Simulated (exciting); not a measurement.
# Cd L₃-edge absorption of RbCdF3, all-electron BSE

Wanted: the near-edge spectrum and the bound core excitons at the Cd L₃ edge of RbCdF3.

Method: X-ray absorption, core-level Bethe-Salpeter equation, exchange and statically screened direct term, Tamm-Dancoff, all-electron LAPW+lo LDA, in exciting sodium.

Most raw output is cut from this account.

### Step 1. Starting point

The structure is cubic, space group Pm-3m (No. 221). The conventional cell has a = 4.425 Å, b = 4.425 Å, c = 4.425 Å, α = 90.00°, β = 90.00°, γ = 90.00°. Nearest to Cd lie 6 F at 2.21 Å. Rb has 12 F at 3.13 Å nearest. F has 2 Cd at 2.21 Å and 4 Rb at 3.13 Å nearest. Farther neighbours and most contacts between anions are not listed.

As a file:

```cif
data_structure
_symmetry_space_group_name_H-M 'P 1'
_symmetry_Int_Tables_number 1
_cell_length_a 4.4250
_cell_length_b 4.4250
_cell_length_c 4.4250
_cell_angle_alpha 90.000
_cell_angle_beta 90.000
_cell_angle_gamma 90.000
_cell_volume 86.64
loop_
_atom_site_label
_atom_site_type_symbol
_atom_site_fract_x
_atom_site_fract_y
_atom_site_fract_z
_atom_site_occupancy
Cd1 Cd 0.50000 0.50000 0.50000 1
Rb2 Rb 0.00000 0.00000 0.00000 1
F3 F 0.50000 0.50000 0.00000 1
F4 F 0.50000 0.00000 0.50000 1
F5 F 0.00000 0.50000 0.50000 1
```

Differences between curves are given as r.m.s. difference over r.m.s. height.

### Step 2. Ground state

The species files are the program's own, with muffin-tin radii set in the input.

Contents of input.xml:

```
<input>
  <title>RbCdF3</title>
  <structure speciespath="." autormt="false" epslat="1.0e-5">
    <crystal>
      <basevect>8.3620016849 0.0000000000 0.0000000000</basevect>
      <basevect>0.0000000000 8.3620016849 0.0000000000</basevect>
      <basevect>0.0000000000 0.0000000000 8.3620016849</basevect>
    </crystal>
    <species speciesfile="Cd.xml" rmt="2.240">
      <atom coord="0.5000000000 0.5000000000 0.5000000000"/>
    </species>
    <species speciesfile="Rb.xml" rmt="2.464">
      <atom coord="0.0000000000 0.0000000000 0.0000000000"/>
    </species>
    <species speciesfile="F.xml" rmt="1.816">
      <atom coord="0.5000000000 0.5000000000 0.0000000000"/>
      <atom coord="0.5000000000 0.0000000000 0.5000000000"/>
      <atom coord="0.0000000000 0.5000000000 0.5000000000"/>
    </species>
  </structure>
  <groundstate do="fromscratch" xctype="LDA_PW" ngridk="3 3 3" rgkmax="7" gmaxvr="14" nempty="8" swidth="0.001" maxscl="100" epsengy="1e-5"/>
</input>
```

Run with:

```bash
OMP_NUM_THREADS=1 mpirun -n 4 exciting
```

The job ended after 39 s (4 MPI ranks of Intel Xeon at 2.70GHz, shared host).

The warnings file holds hints only, no warning.

The mesh shows a gap of 3.46 eV. Core levels (Dirac, from the valence top):

| atom | level | energy (eV) |
| --- | --- | --- |
| Cd | 2s1/2 | -3923.2 |
| Cd | 2p1/2 | -3653.9 |
| Cd | 2p3/2 | -3461.7 |
| Cd | 3s1/2 | -724.5 |
| Cd | 3p1/2 | -616.4 |
| Cd | 3p3/2 | -582.1 |
| Cd | 3d3/2 | -390.1 |
| Cd | 3d5/2 | -383.1 |
| Cd | 4s1/2 | -98.2 |

### Step 3. A richer basis for the empty states

Each species file gets more local orbitals, built from u and its energy derivative at 0.15 Ha and u at 0.9 Ha.

input.xml is that of step 2.

Contents of SPECIES.xml, added lines:

```
<lo l="L">  <!-- L = 0, 1, 2 -->
  <wf matchingOrder="0" trialEnergy="0.1500" searchE="false"/>
  <wf matchingOrder="1" trialEnergy="0.1500" searchE="false"/>
  <wf matchingOrder="0" trialEnergy="0.9000" searchE="false"/>
</lo>
```

Run with:

```bash
OMP_NUM_THREADS=1 mpirun -n 4 exciting
```

Wall time 45 s (4 MPI ranks).

Against the first ground state the total energy moves by -6 meV an atom and the gap by -0.02 eV.

### Step 4. Screening, kernels and BSE for Cd atom 1

The absorber has 6 F at 2.21 Å (octahedral, site symmetry m-3m).

input.xml, as its differences from that of step 3:

```diff
@@ -20,3 +20,19 @@
   </structure>
-  <groundstate do="fromscratch" xctype="LDA_PW" ngridk="3 3 3" rgkmax="7" gmaxvr="14" nempty="8" swidth="0.001" maxscl="100" epsengy="1e-5"/>
+  <groundstate do="skip" xctype="LDA_PW" ngridk="3 3 3" rgkmax="7" gmaxvr="14" nempty="8" swidth="0.001" maxscl="100" epsengy="1e-5"/>
+  <xs xstype="BSE" ngridk="3 3 3" ngridq="3 3 3" vkloff="0.097 0.273 0.493" rgkmax="7" nempty="39" gqmax="3" lmaxapwwf="5" lmaxemat="3" broad="0.04594" tevout="true">
+    <energywindow intv="126.900 128.517" points="439"/>
+    <screening screentype="full" nempty="63"/>
+    <BSE xas="true" xasspecies="1" xasatom="1" xasedge="L3" bsetype="singlet" nstlxas="1 35"/>
+    <qpointset>
+      <qpoint>0 0 0</qpoint>
+    </qpointset>
+    <plan>
+      <doonly task="xsgeneigvec"/>
+      <doonly task="writepmatxs"/>
+      <doonly task="scrgeneigvec"/>
+      <doonly task="scrwritepmat"/>
+      <doonly task="screen"/>
+      <doonly task="scrcoulint"/>
+    </plan>
+  </xs>
 </input>
```

Contents of input.xml for the exchange start (cutoff and plan only):

```
  gqmax="2"
  <plan>
    <doonly task="exccoulint"/>
  </plan>
```

Contents of input.xml for the last start (plan only):

```
  <plan>
    <doonly task="bse"/>
  </plan>
```

Run with:

```bash
OMP_NUM_THREADS=1 mpirun -n 4 exciting
OMP_NUM_THREADS=1 mpirun -n 4 exciting
OMP_NUM_THREADS=4 exciting
```

Elapsed: 13 min, on 4 MPI ranks.

Wall time by task: xsgeneigvec 13 s, writepmatxs 9.8 s, scrgeneigvec 8 s, scrwritepmat 6.5 s, screen 63 s, scrcoulint 3.2 min, exccoulint 7.4 min, bse 63 s.

The Cd L₃ spectrum of Cd atom 1 (energy from the Kohn–Sham onset, core level to the lowest empty state found on the meshes used, 3465.13 eV; the ground-state mesh sets it, and the shifted mesh has its lowest transition 0.61 eV above it; Im ε scaled to the maximum of the singlet run; cut below the end of the band set):

| E (eV) | Im ε |
| --- | --- |
| -7.5 | 0.03 |
| -7.0 | 0.03 |
| -6.5 | 0.03 |
| -6.0 | 0.04 |
| -5.5 | 0.04 |
| -5.0 | 0.05 |
| -4.5 | 0.05 |
| -4.0 | 0.07 |
| -3.5 | 0.08 |
| -3.0 | 0.11 |
| -2.5 | 0.14 |
| -2.0 | 0.18 |
| -1.5 | 0.20 |
| -1.0 | 0.18 |
| -0.5 | 0.17 |
| 0.0 | 0.17 |
| 0.5 | 0.18 |
| 1.0 | 0.19 |
| 1.5 | 0.20 |
| 2.0 | 0.20 |
| 2.5 | 0.22 |
| 3.0 | 0.24 |
| 3.5 | 0.28 |
| 4.0 | 0.34 |
| 4.5 | 0.42 |
| 5.0 | 0.51 |
| 5.5 | 0.60 |
| 6.0 | 0.64 |
| 6.5 | 0.61 |
| 7.0 | 0.58 |
| 7.5 | 0.58 |
| 8.0 | 0.61 |
| 8.5 | 0.66 |
| 9.0 | 0.71 |
| 9.5 | 0.75 |
| 10.0 | 0.77 |
| 10.5 | 0.79 |
| 11.0 | 0.81 |
| 11.5 | 0.85 |
| 12.0 | 0.89 |
| 12.5 | 0.96 |
| 13.0 | 1.00 |
| 13.5 | 0.96 |
| 14.0 | 0.88 |
| 14.5 | 0.80 |
| 15.0 | 0.76 |
| 15.5 | 0.76 |
| 16.0 | 0.77 |
| 16.5 | 0.76 |
| 17.0 | 0.77 |
| 17.5 | 0.78 |
| 18.0 | 0.78 |
| 18.5 | 0.78 |
| 19.0 | 0.79 |
| 19.5 | 0.81 |
| 20.0 | 0.84 |
| 20.5 | 0.89 |
| 21.0 | 0.93 |
| 21.5 | 0.92 |
| 22.0 | 0.90 |
| 22.5 | 0.88 |
| 23.0 | 0.86 |
| 23.5 | 0.84 |

Maxima (height): -1.6 eV (0.20), 6.0 eV (0.64), 13.1 eV (1.00) and 21.2 eV (0.93).

The Hamiltonian has 3780 rows. The lowest groups of eigenvalues and the brightest ones, on the scale above (the program counts from the shifted mesh's onset, 0.61 eV higher). Core spinors bring spin-forbidden partners, so dark means forbidden by spin or by symmetry, and the shifted mesh splits states that symmetry would keep together:

| energy (eV) | states within 10 meV | relative strength |
| --- | --- | --- |
| -1.682 | 4 | 1.00 |
| -0.379 | 4 | 4.2e-4 |
| -0.170 | 4 | 0.11 |
| 0.328 | 4 | 0.077 |
| 0.345 | 4 | 0.012 |
| 0.780 | 4 | 0.04 |
| 5.324 | 8 | 0.38 |
| 12.350 | 4 | 0.36 |
| 12.909 | 4 | 0.91 |
| 13.218 | 4 | 0.56 |
| 13.235 | 4 | 0.35 |
| 21.134 | 4 | 0.35 |

### Step 5. Independent particles

input.xml, as its differences from that of step 4:

```diff
@@ -24,3 +24,3 @@
     <screening screentype="full" nempty="63"/>
-    <BSE xas="true" xasspecies="1" xasatom="1" xasedge="L3" bsetype="singlet" nstlxas="1 35"/>
+    <BSE xas="true" xasspecies="1" xasatom="1" xasedge="L3" bsetype="IP" nstlxas="1 35"/>
     <qpointset>
@@ -29,8 +29,3 @@
     <plan>
-      <doonly task="xsgeneigvec"/>
-      <doonly task="writepmatxs"/>
-      <doonly task="scrgeneigvec"/>
-      <doonly task="scrwritepmat"/>
-      <doonly task="screen"/>
-      <doonly task="scrcoulint"/>
+      <doonly task="bse"/>
     </plan>
```

Run with:

```bash
OMP_NUM_THREADS=4 exciting
```

Elapsed: 3 s, on 4 threads.

Maxima (height): 15.2 eV (0.87); the curve is highest at the end of the window. The spectrum differs from the singlet run by 31 % r.m.s. Moving the earlier curve by +4.6 eV leaves 17 %. The highest maximum lies at 15.2 eV (0.87), against 13.1 eV (1.00).

### Step 6. Exchange alone

input.xml, as its differences from that of step 5:

```diff
@@ -24,3 +24,3 @@
     <screening screentype="full" nempty="63"/>
-    <BSE xas="true" xasspecies="1" xasatom="1" xasedge="L3" bsetype="IP" nstlxas="1 35"/>
+    <BSE xas="true" xasspecies="1" xasatom="1" xasedge="L3" bsetype="RPA" nstlxas="1 35"/>
     <qpointset>
```

Run with:

```bash
OMP_NUM_THREADS=4 exciting
```

It took 63 s on 4 threads.

Maxima (height): 15.2 eV (0.87); the curve is highest at the end of the window. The spectrum is that of the independent-particle run within 1 %.

### Step 7. From independent particles to the full kernel

| level | curve passes 0.15 (eV) | highest maximum (eV) | its height |
| --- | --- | --- | --- |
| IP | 1.9 | 15.2 | 0.87 |
| RPA | 1.9 | 15.2 | 0.87 |
| singlet | -2.4 | 13.1 | 1.00 |

| E (eV) | IP | RPA | singlet |
| --- | --- | --- | --- |
| -7.0 | 0.02 | 0.02 | 0.03 |
| -6.0 | 0.02 | 0.02 | 0.04 |
| -5.0 | 0.02 | 0.02 | 0.05 |
| -4.0 | 0.02 | 0.02 | 0.07 |
| -3.0 | 0.03 | 0.03 | 0.11 |
| -2.0 | 0.04 | 0.04 | 0.18 |
| -1.0 | 0.05 | 0.05 | 0.18 |
| 0.0 | 0.07 | 0.07 | 0.17 |
| 1.0 | 0.11 | 0.11 | 0.19 |
| 2.0 | 0.16 | 0.16 | 0.20 |
| 3.0 | 0.19 | 0.19 | 0.24 |
| 4.0 | 0.18 | 0.18 | 0.34 |
| 5.0 | 0.19 | 0.19 | 0.51 |
| 6.0 | 0.24 | 0.24 | 0.64 |
| 7.0 | 0.32 | 0.32 | 0.58 |
| 8.0 | 0.37 | 0.37 | 0.61 |
| 9.0 | 0.37 | 0.37 | 0.71 |
| 10.0 | 0.42 | 0.42 | 0.77 |
| 11.0 | 0.49 | 0.49 | 0.81 |
| 12.0 | 0.55 | 0.55 | 0.89 |
| 13.0 | 0.61 | 0.61 | 1.00 |
| 14.0 | 0.72 | 0.72 | 0.88 |
| 15.0 | 0.86 | 0.86 | 0.76 |
| 16.0 | 0.83 | 0.83 | 0.77 |
| 17.0 | 0.84 | 0.84 | 0.77 |
| 18.0 | 0.85 | 0.85 | 0.78 |
| 19.0 | 0.85 | 0.85 | 0.79 |
| 20.0 | 0.85 | 0.85 | 0.84 |
| 21.0 | 0.86 | 0.86 | 0.93 |
| 22.0 | 0.97 | 0.97 | 0.90 |
| 23.0 | 1.04 | 1.04 | 0.86 |

### Step 8. Results

| Item | Value |
| --- | --- |
| absorber and edge | Cd L₃, atom 1 |
| surroundings | 6 F at 2.21 Å (octahedral, site symmetry m-3m) |
| first bright state | -1.68 eV from the Kohn–Sham onset, on this mesh |
| highest maximum | 13.1 eV |
| cost of the BSE run | 13 min on 4 MPI ranks of Intel Xeon at 2.70GHz, shared host; the last task ran on as many threads |

In words: Is a core exciton bound? Yes on this mesh: the first bright state (over 5 % of the brightest) lies at -1.68 eV from the Kohn–Sham onset and at -2.29 eV from the lowest bare transition of its own mesh. Exchange alone changes the independent-particle spectrum by 0.0 % r.m.s. A mesh of 27 points doesn't converge binding energies, and fine structure above the first lines is partly noise of the mesh. Exchange and the short-range direct term aren't converged in the kernel cutoff. The zero comes from the unshifted 3×3×3 ground-state mesh; it is exact only where the band minimum lies on that mesh. The conduction states carry no spin here, so the exchange coupling to the spinor core hole is only partly held. This core level is treated alone, with no coupling to its spin–orbit partner. The Kohn–Sham onset, 3465 eV, is no photon energy (tabulated edge of the element: 3538 eV): the scale needs a rigid shift. No quasiparticle correction widens the gap or stretches the bands. Vibrations and energy-dependent lifetimes are left out. The structure is a Materials Project entry, computed there, and may be a hypothetical form.

[Logs are printed without paths, hosts, clocks, repeated set-up lines and the standing remarks that a program may print on its own settings, such as how far it seeks lower states.]

[Hosts, paths, dates, database ids (printed as entryN), source tags and the programs' standing remarks are cut or masked in the printed files.]
